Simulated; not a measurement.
# NiH (Fm-3m): Grüneisen parameters, part 2 of 2

Aim: how the phonons of NiH (Fm-3m) shift with volume, and the thermal expansion that follows.

DFT PBEsol, scalar-relativistic, plane waves, PAW; PAW set soft_1.

So far, highest frequency on the path or at a solved wavevector (cm⁻¹): step 2 (the dispersion) 975; step 4 (phonons at the other volume, volume ratio 0.97) 1028.

## 5. Relaxing at another volume, volume ratio 1.03

The volume is scaled by 1.03 and held; symmetry leaves nothing to relax, so this is a single point. The modes can then be followed against volume.

The input, input.yaml:

```yaml
crystal:
  lattice:
    - [0.0, 1.8531350579, 1.8531350579]
    - [1.8531350579, 0.0, 1.8531350579]
    - [1.8531350579, 1.8531350579, 0.0]
  atoms:
    - { symbol: Ni, position: [0.0, 0.0, 0.0] }
    - { symbol: H, position: [0.5, 0.5, 0.5] }
kpoints:
  mp_grid: { grid: [20, 20, 20] }
hamiltonian:
  xc: pbesol
  pseudopotentials: { kind: paw, paw: { folder: soft_1 }, xc_functional: pbe }
scf:
  occupations: { method: methfessel_paxton, width: 0.2 }
output:
  forces: true
  stress: true
  eigenvalues: true
```

On the command line:

```bash
$ dft run input.yaml --threads 4 --pin off --max-ram 10240MiB --backend cpu --events-out ev --progress --plain --runs-dir out
```

Numbers of over 12 decimals in the logs are rounded to 6 here.

The log of the run:

```text
[...]
Crystal: 2 atoms, lattice volume = 12.728 Å³
Basis set: ecut = 420 eV, 259 PW (Γ), exchange–correlation on 36×36×36 points (8 copies of the dense FFT grid, shifted against one another)
Bands: 14, of which v1, the nominal top of the filled ones, is band 10 counted from 1 (9 counted from 0)
Symmetry: 48 space group operations
[...]
k-points: 256 of 8000
[...]
--- Band table (eV; the first three rows and the last of 256) ---
  k-point 0: bands = [... 6 lower, 14.5511, 14.5511, 15.3825, 15.3825, 31.3151, 37.5086, 37.5195, 37.5195]
  k-point 1: bands = [... 6 lower, 14.5704, 14.5704, 15.3707, 15.3707, 30.8657, 36.8520, 37.4434, 37.4434]
  k-point 2: bands = [... 6 lower, 14.6201, 14.6201, 15.3437, 15.3437, 29.7204, 35.5904, 37.2545, 37.2545]
  k-point 255: bands = [... 6 lower, 13.7145, 15.1544, 16.3237, 19.7555, 21.8625, 21.8625, 24.2424, 38.9488]
[key lines of the parts left out:]
SCF converged after 6 iterations
Free energy (F): -5820.854258 eV
Fermi energy:    16.565466 eV
P = ⅓ Tr σ = -6.2096 GPa (-62.096 kbar)
```

The job ended after 1 s (4 threads of Arm Neoverse V1, shared host; peak memory 0.32 GiB; 3.3 s of CPU time).

Numbers from this step:

| Item | Value |
| --- | --- |
| pressure | -6.210 GPa |
| volume per atom | 6.364 Å³ |

The run ends at a pressure of -6.21 GPa.

## 6. Phonons at the other volume, volume ratio 1.03

The phonons are repeated at this volume on the same k and q meshes.

Changes to input.yaml since step 5:

```diff
@@ -16,4 +16,11 @@
 output:
-  forces: true
-  stress: true
   eigenvalues: true
+phonons:
+  method: dfpt
+  qmesh: [4, 4, 4]
+  temperatures: { t_max: 1000, t_step: 50 }
+  qpath:
+    path:
+      - [[0.0, 0.0, 0.0], [0.5, 0.0, 0.5], [0.625, 0.25, 0.625]]
+      - [[0.375, 0.375, 0.75], [0.0, 0.0, 0.0], [0.5, 0.5, 0.5], [0.5, 0.25, 0.75], [0.5, 0.0, 0.5]]
+    npoints: 10
```

The log of the run:

```text
[...]
Crystal: 2 atoms, lattice volume = 12.728 Å³
Basis set: ecut = 420 eV, 259 PW (Γ), exchange–correlation on 36×36×36 points (8 copies of the dense FFT grid, shifted against one another)
Bands: 14, of which v1, the nominal top of the filled ones, is band 10 counted from 1 (9 counted from 0)
Symmetry: 48 space group operations
k-points: 256 of 8000
[...]
k-point 255: bands = [... 6 lower, 13.7145, 15.1544, 16.3237, 19.7555, 21.8625, 21.8625, 24.2424, 38.9488]
[...]
ASR residual: 6.686e-5 → 0.000e0 eV/Å²; symmetrization residual: 3.860e-8 eV/Å²
  ASR residual per site (eV/Å²): 6.69e-5 7.09e-6
  Γ frequencies (cm⁻¹): 0.00 0.00 0.00 530.95 530.95 530.95
--- Phonons (arbitrary-q DFPT): 8 irreducible q on the 4×4×4 mesh ---
[...]
interpolated dispersion: 62 rows × 6 modes
[...]
[key lines of the parts left out:]
SCF converged after 7 iterations
Free energy (F): -5820.854258 eV
Fermi energy:    16.565460 eV
```

Run time: 5.2 min. Hardware: 4 threads; peak memory 3.9 GiB.

Numbers from this step:

```yaml
sum_rule_residual_before_enforcement: 6.69e-5 eV/Å²
highest_frequency_on_the_path_or_at_a_solved_wavevector: 924.5 cm⁻¹
mean_frequency: 429.1 cm⁻¹
debye_temperature_second_moment: 934 K
logarithmic_mean_frequency: 338.3 cm⁻¹
highest_optical_mode_at_the_zone_centre_no_lo_to_term: 531.0 cm⁻¹
lowest_optical_zone_centre_mode: 531.0 cm⁻¹
lowest_mode_on_the_q_mesh_acoustic_modes_at_gamma_apart: 99.83 cm⁻¹
zero_point_energy_per_atom: 79.81 meV
heat_capacity_at_300_k: 17.24 J/(mol atoms K)
vibrational_entropy_at_300_k: 17.68 J/(mol atoms K)
edges_of_the_widest_gap_between_branches_on_path_and_mesh: 273.3, 530.9 cm⁻¹
```

The highest optical mode at the zone centre (no LO-TO term) is 531.0 cm⁻¹, -62.8 cm⁻¹ against the base run.

## 7. Grüneisen parameters

The Grüneisen parameter of a mode is minus the logarithmic change of its frequency with volume, −d ln ω / d ln V; weighted by heat capacity it gives the expansion.

This step gave:

* bulk modulus: 225.5 GPa

Phonon branches along the path, in cm⁻¹:

```csv
point,branch 1,branch 2,branch 3,branch 4,branch 5,branch 6
Γ,0,0,0,594,594,594
halfway,132,132,206,617,617,800
X,189,189,252,646,646,787
halfway,187,202,248,658,692,777
U,180,230,235,684,752,788
jump to K,180,230,235,684,752,788
halfway,119,140,225,643,688,838
Γ,0,0,0,594,594,594
halfway,107,107,206,658,658,795
L,148,148,291,729,729,975
halfway,166,187,267,708,723,886
W,212,222,222,736,736,784
halfway,198,201,245,679,716,771
X,189,189,252,646,646,787
```

The same for volume x 0.97:

```csv
point,branch 1,branch 2,branch 3,branch 4,branch 5,branch 6
Γ,0,0,0,656,656,656
X,199,199,267,704,704,840
U,191,244,249,740,806,842
K,191,244,249,740,806,842
Γ,0,0,0,656,656,656
L,158,158,310,784,784,1028
W,225,236,236,790,790,838
X,199,199,267,704,704,840
```

The same for volume x 1.03:

```csv
point,branch 1,branch 2,branch 3,branch 4,branch 5,branch 6
Γ,0,0,0,531,531,531
X,178,178,238,589,589,736
U,168,216,220,629,700,736
K,168,216,220,629,700,736
Γ,0,0,0,531,531,531
L,139,139,273,676,676,924
W,200,208,208,684,684,731
X,178,178,238,589,589,736
```

The first set of phonon branches as a text plot (rows in cm⁻¹):

```
   1006 |
    964 |                                       ****
    921 |                                     **    **
    878 |                   ****                      **
    835 |                  *    *            *          *
    792 |      *********  *      *          *            ***  ***
    749 |    **         ****               *     **     ******
    707 |   *          *   ****** **          *** *******  ****
    664 |  *        *******    ***  *     * **                ***
    621 | **********             *****  ****
    578 |**                          ****
    535 |
    492 |
    450 |
    407 |
    364 |
    321 |
    278 |                                     **********
    236 |       *****************            *          *********
    193 |    ***  *************  *         **        ************
    150 |   *  ***          ***** **      *   *********
    107 |  ****                 *****    * ***
     64 | **                      ****  ***
     21 |**                          ****
         Γ           X  U|K            Γ         L        W     X
```

Mode Grueneisen parameter -dln(w)/dln(V), modes matched by rank; at Γ the acoustic branches take the value of a neighbouring point of the path. The mode Grüneisen parameters at the labelled points ():

```csv
point,branch 1,branch 2,branch 3,branch 4,branch 5,branch 6
Γ,1.37,1.37,2.25,3.54,3.54,3.54
halfway,1.81,1.81,2.19,3.26,3.26,2.20
X,1.84,1.84,1.93,2.96,2.96,2.21
halfway,1.95,1.91,1.96,2.87,2.68,2.24
U,2.19,1.99,2.05,2.70,2.34,2.25
jump to K,2.19,1.99,2.05,2.70,2.34,2.25
halfway,2.48,2.08,2.15,3.06,2.72,2.14
Γ,2.42,1.40,2.01,3.54,3.54,3.54
halfway,2.16,2.16,2.21,2.96,2.96,2.31
L,2.19,2.19,2.08,2.49,2.49,1.76
halfway,2.27,2.29,2.04,2.58,2.50,1.95
W,1.96,2.07,2.07,2.41,2.41,2.27
halfway,1.97,1.97,1.99,2.74,2.55,2.26
X,1.84,1.84,1.93,2.96,2.96,2.21
```

The mode Grüneisen parameters as a text plot (rows in , shown from 1.4 to 3.5 only):

```
   3.50 |***                        *****
   3.41 |   *                     ** *  **
   3.32 | *  **                     *     *
   3.23 |      **                *       *
   3.14 |        *                         *
   3.05 |         **            * ***
   2.96 |  *        ***                     *                  **
   2.87 |             **       * *        *                    *
   2.78 |               *                    *                *
   2.69 |              * **  ** * **          *              **
   2.60 |   *              *****           *   *     ***    *
   2.51 |               *   ******              *********  *
   2.42 |                  **     ******                ***  *
   2.33 |  ****          ***     *          *       ***    **
   2.24 |**  ***     **** *  **            ***    *** ** *** ****
   2.15 |      ******    ****  ******     * ******      *
   2.06 |        *      *********        *** *  *************
   1.97 |         *************      ****     *       * * *******
   1.88 |       ********         *      *      *    **         **
   1.79 |      *                                ****
   1.70 |    **                   **
   1.62 |   *
   1.53 |                           *
   1.44 |  *                         ***
         Γ           X  U|K            Γ         L        W     X
```

(dS/dlnV)/C_V. Thermodynamic Grueneisen parameter against temperature:

```csv
temperature (K),thermodynamic Grueneisen parameter
50,2.14
100,2.14
150,2.17
200,2.21
250,2.25
300,2.27
350,2.29
400,2.29
450,2.30
500,2.31
550,2.31
600,2.31
650,2.32
700,2.32
750,2.32
800,2.32
850,2.32
900,2.32
950,2.32
1000,2.32
```

Gamma C_V/(B V) at the static volume. Volume expansion against temperature:

```csv
temperature (K),volume expansion (1e-6/K)
50,5.66
100,18.1
150,26.1
200,33
250,39.3
300,44.6
350,49.0
400,52.4
450,55.1
500,57.3
550,59.1
600,60.5
650,61.6
700,62.5
750,63.3
800,64.0
850,64.5
900,65.0
950,65.4
1000,65.8
```

## 8. Outcome

| Property | Result |
| --- | --- |
| bulk modulus | 226 GPa |
| thermodynamic Grüneisen parameter at 300 K | 2.269 |
| volume expansion at 300 K, estimated | 44.62 × 10⁻⁶ K⁻¹ |

By this estimate the volume grows by 44.6 × 10⁻⁶ per kelvin at 300 K. The highest optical mode at Γ goes from 656 to 531 cm⁻¹ as the cell grows, a Grüneisen parameter of 3.53. Mode parameters on the path run from 1.4 to 3.5, with a median of 2.2. Branches are matched by rank, so values near crossings are rough. The expansion is the Grüneisen estimate at the static volume, with the static bulk modulus. With no gap, or one that is small against the smearing, the frequencies hang on the k mesh and the smearing, most of all near Kohn anomalies. The phonon runs are without spin polarisation, although the cell has an odd electron count. The PAW files were made for PBE and serve the other functionals too.

[Logs are printed without paths, hosts, clocks, repeated set-up lines and the standing remarks that a program may print on its own settings, such as how far it seeks lower states.]

[Hosts, paths, dates, database ids (printed as entryN), source tags and the programs' standing remarks are cut or masked in the printed files.]
